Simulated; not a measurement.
**Ta3N5 (Cmcm): a many-body input that goes wrong, and its mend**

A first try at the G0W0 gap of Ta3N5 (Cmcm), what the program said, and an input that works.

Calculated with an electronic-structure code; G0W0 on PBE, plane waves, PAW.

## (1) Starting point

Symmetry: Cmcm, No. 63, orthorhombic system. The conventional cell has a = 3.886 Å, b = 10.212 Å, c = 10.262 Å, α = 90.00°, β = 90.00°, γ = 90.00°. Nearest to Ta lie 6 N at 2.04 to 2.14 Å. Ta has 6 N at 1.96 to 2.24 Å nearest. Nearest to N lie 4 Ta at 2.06 to 2.22 Å. Nearest to N lie 3 Ta at 1.96 to 2.04 Å. N has 4 Ta at 2.03 to 2.24 Å nearest. Farther neighbours and most contacts between anions are not listed.

Coordinates:

```cif
data_structure
_symmetry_space_group_name_H-M 'P 1'
_symmetry_Int_Tables_number 1
_cell_length_a 5.4631
_cell_length_b 5.4631
_cell_length_c 10.2624
_cell_angle_alpha 90.000
_cell_angle_beta 90.000
_cell_angle_gamma 138.330
_cell_volume 203.63
loop_
_atom_site_label
_atom_site_type_symbol
_atom_site_fract_x
_atom_site_fract_y
_atom_site_fract_z
_atom_site_occupancy
Ta1 Ta 0.80290 0.19710 0.25000 1
Ta2 Ta 0.19710 0.80290 0.75000 1
Ta3 Ta 0.86545 0.13455 0.55906 1
Ta4 Ta 0.13455 0.86545 0.05906 1
Ta5 Ta 0.13455 0.86545 0.44094 1
Ta6 Ta 0.86545 0.13455 0.94094 1
N7 N 0.23678 0.76322 0.25000 1
N8 N 0.76322 0.23678 0.75000 1
N9 N 0.95299 0.04701 0.11949 1
N10 N 0.04701 0.95299 0.61949 1
N11 N 0.04701 0.95299 0.88051 1
N12 N 0.95299 0.04701 0.38051 1
N13 N 0.69138 0.30862 0.07378 1
N14 N 0.30862 0.69138 0.57378 1
N15 N 0.30862 0.69138 0.92622 1
N16 N 0.69138 0.30862 0.42622 1
```

The cell and positions come from the Crystallography Open Database and are kept as given unless a step says otherwise. Spin-orbit coupling is left out unless a step names it. The default PAW set here is soft_2. Its files were made with PBE.

## (2) First try

The input, input.yaml:

```yaml
crystal:
  lattice:
    - [1.9431, -5.1059, 0.0]
    - [1.9431, 5.1059, 0.0]
    - [0.0, 0.0, 10.2624]
  atoms:
    - { symbol: Ta, position: [0.8029, 0.1971, 0.25] }
    - { symbol: Ta, position: [0.1971, 0.8029, 0.75] }
    - { symbol: Ta, position: [0.86545, 0.13455, 0.55906] }
    - { symbol: Ta, position: [0.13455, 0.86545, 0.05906] }
    - { symbol: Ta, position: [0.13455, 0.86545, 0.44094] }
    - { symbol: Ta, position: [0.86545, 0.13455, 0.94094] }
    - { symbol: "N", position: [0.23678, 0.76322, 0.25] }
    - { symbol: "N", position: [0.76322, 0.23678, 0.75] }
    - { symbol: "N", position: [0.95299, 0.04701, 0.11949] }
    - { symbol: "N", position: [0.04701, 0.95299, 0.61949] }
    - { symbol: "N", position: [0.04701, 0.95299, 0.88051] }
    - { symbol: "N", position: [0.95299, 0.04701, 0.38051] }
    - { symbol: "N", position: [0.69138, 0.30862, 0.07378] }
    - { symbol: "N", position: [0.30862, 0.69138, 0.57378] }
    - { symbol: "N", position: [0.30862, 0.69138, 0.92622] }
    - { symbol: "N", position: [0.69138, 0.30862, 0.42622] }
kpoints:
  mp_grid: { grid: [4, 4, 2] }
hamiltonian:
  xc: pbe
scf:
  occupations: { method: fixed }
gw:
  n_empty_bands: 214
  ecut_chi: 60
  qp_bands: [v4, c4]
  qp_kpoints: band_edges
  screening: { model: contour_deformation }
  q_mesh: [5, 5, 3]
```

On the command line:

```console
$ dft run input.yaml --threads 3 --pin off --max-ram 64512MiB --backend cuda --events-out ev --progress --plain --runs-dir out --devices 1 --max-vram 24GiB  # rebuilt from the run's record
```

Numbers of over 12 decimals in the logs are rounded to 6 here.

Log:

```text
Error: 3 input errors — fix all and re-run
  1. invalid value for `gw.q_mesh`: axis 0: q-mesh dimension 5 must divide 4, the k-mesh dimension that kpoints.mp_grid.grid gives — every k−q must land on a point of the k-mesh
  2. invalid value for `gw.q_mesh`: axis 1: q-mesh dimension 5 must divide 4, the k-mesh dimension that kpoints.mp_grid.grid gives — every k−q must land on a point of the k-mesh
  3. invalid value for `gw.q_mesh`: axis 2: q-mesh dimension 3 must divide 2, the k-mesh dimension that kpoints.mp_grid.grid gives — every k−q must land on a point of the k-mesh
```

The job ended after 0.03 s (3 threads of AMD EPYC 7R13 (Zen 3), shared host; peak memory 0.07 GiB).

**What went wrong?**

The input was rejected at the start.

The program's message: “Error: 3 input errors — fix all and re-run”

The fault: q mesh that doesn't divide the k mesh. Each q must join two points of the k mesh.

## (3) A better input

G0W0 replaces the xc potential by the self-energy, built once from these orbitals. Only a window of levels is corrected, while the sums run over the empty bands that the input names.

input.yaml: that of step 2 with these lines changed.

```diff
@@ -29,4 +29,4 @@
 gw:
-  n_empty_bands: 214
-  ecut_chi: 60
+  n_empty_bands: 300
+  ecut_chi: 75.0
   qp_bands: [v4, c4]
@@ -34,2 +34 @@
   screening: { model: contour_deformation }
-  q_mesh: [5, 5, 3]
```

Log:

```text
GPUs: using 1 of 1 available (devices: 1).
[...]
device memory: the entry about to start is reckoned to put 4.5 GiB on a device that reports 67.7 GiB free (of which the cap on the GPU budget leaves the run 24.0 GiB)
GPU FFT provider: cuFFT
GPU libraries: cuBLAS 13.8.2, cuFFT 12.4.0, cuSOLVER 12.3.4
Crystal: 16 atoms, lattice volume = 203.632 Å³
Basis set: ecut = 420 eV, 3985 PW (Γ)
Bands: 80, of which v1, the nominal top of the filled ones, is band 64 counted from 1 (63 counted from 0)
Symmetry: 8 space group operations
[...]
k-points: 14 of 32
[...]
GPU buffer pool allocated for 115200 grid points (all kernels)
GPU transforms: local potential and band sums: pruned to the plane-wave sphere, on 40×40×72
[...]
SCF iter   1: F=—  HF=-63450.146018 eV  |F-HF|=—  |Δ(HF+E_count)|=         —  Δρ=7.61e-3  dr2=1.04e-1  ethr=1.77e-3  ⟨swp⟩=5.0  Hψ=3872  notcnv=0  defer=188
[...]
0    61     11.1429   -21.2686     3.2321   -18.1515  0.7495    11.2578    11.2581  root
     0    62     11.4518   -21.6288     3.2757   -18.5266  0.7499    11.6247    11.6252  root
     0    63     11.6803   -22.5229     3.3649   -19.4031  0.7569    11.9244    11.9253  root
     0    64     11.9484   -21.4148     2.8755   -18.7960  0.7564    12.2042    12.2051  root
     0    65     13.4463   -13.2793    -4.4202   -18.3331  0.7796    14.0870    14.0800  root
     0    66     13.7568   -13.7478    -4.2807   -18.6958  0.7759    14.4321    14.4240  root
     0    67     14.1455   -13.5302    -4.3583   -18.5527  0.7757    14.8181    14.8098  root
     0    68     14.4577   -13.1757    -4.9330   -18.7799  0.7676    15.1390    15.1289  root
[...]
13    65     13.5783   -13.5316    -4.2560   -18.4226  0.7766    14.2204    14.2133  root
    13    66     13.5783   -13.5316    -4.2560   -18.4226  0.7766    14.2204    14.2133  root
    13    67     14.7007   -13.2372    -4.2616   -18.2011  0.7719    15.4129    15.4030  root
    13    68     14.7007   -13.2372    -4.2616   -18.2011  0.7719    15.4129    15.4030  root
[key lines of the parts left out:]
SCF converged after 8 iterations
Free energy (F): -63450.127290 eV
Fermi energy:    11.948418 eV
```

Run time: 19 s. Hardware: 1 × NVIDIA H100 80GB HBM3 (shared by 3 runs) with 3 threads; peak memory 1.7 GiB; 29 s of CPU time.

The column dr2 measures how far the density is from self-consistency, as an energy; F and HF (Harris–Foulkes) agree once it is small.

This step gave:

```
bands summed                                 : 364
RPA ε∞ on this mesh (eigenvalues)            : 10.41, 10.42, 12.92
plane waves in the screening matrix          : 299
q-points in the mesh                         : 32
G0W0 gap on the mesh                         : 1.599 eV
k of the valence top                         : 0, 0, 0
k of the conduction bottom                   : -0.5, -0.5, 0
starting gap on the mesh                     : 1.262 eV
Z at the valence top                         : 0.7564
Z at the conduction bottom                   : 0.7826
least direct G0W0 gap on the computed points : 1.843 eV
```

The gap on the mesh goes from 1.26 eV to 1.60 eV, a correction of +0.34 eV. Between the two edge states, bare exchange in place of the xc potential would open the gap by 7.62 eV, and correlation takes back 7.28 eV.

## (4) Outcome

```yaml
first_try: refused after 0.03 s
better_run: G0W0 gap on the mesh 1.60 eV (4×4×2 mesh, 300 empty bands, screening to 75 eV)
```

What this shows: The second run differs in: empty bands, screening cutoff (eV) and q mesh. Bands and cutoff are finite, so the gap is not at the basis limit. The miss can reach some tenths of an eV and take either sign; the mesh is an error of its own. The many-body steps are scalar-relativistic: spin-orbit coupling is not in them.

[Paths, hosts, dates, memory and timing lines, banners, echoed tables and standing remarks are left out of the program output.]

[Logs are printed without paths, hosts, clocks, repeated set-up lines and the standing remarks that a program may print on its own settings, such as how far it seeks lower states.]

[Runs of the session that timed out or met a known fault of the program may be left out.]

[Cells called generated may have been cut or substituted from an entry of the Crystallography Open Database or the Materials Project.]

[Hosts, paths, dates, database ids (printed as entryN), source tags and the programs' standing remarks are cut or masked in the printed files.]
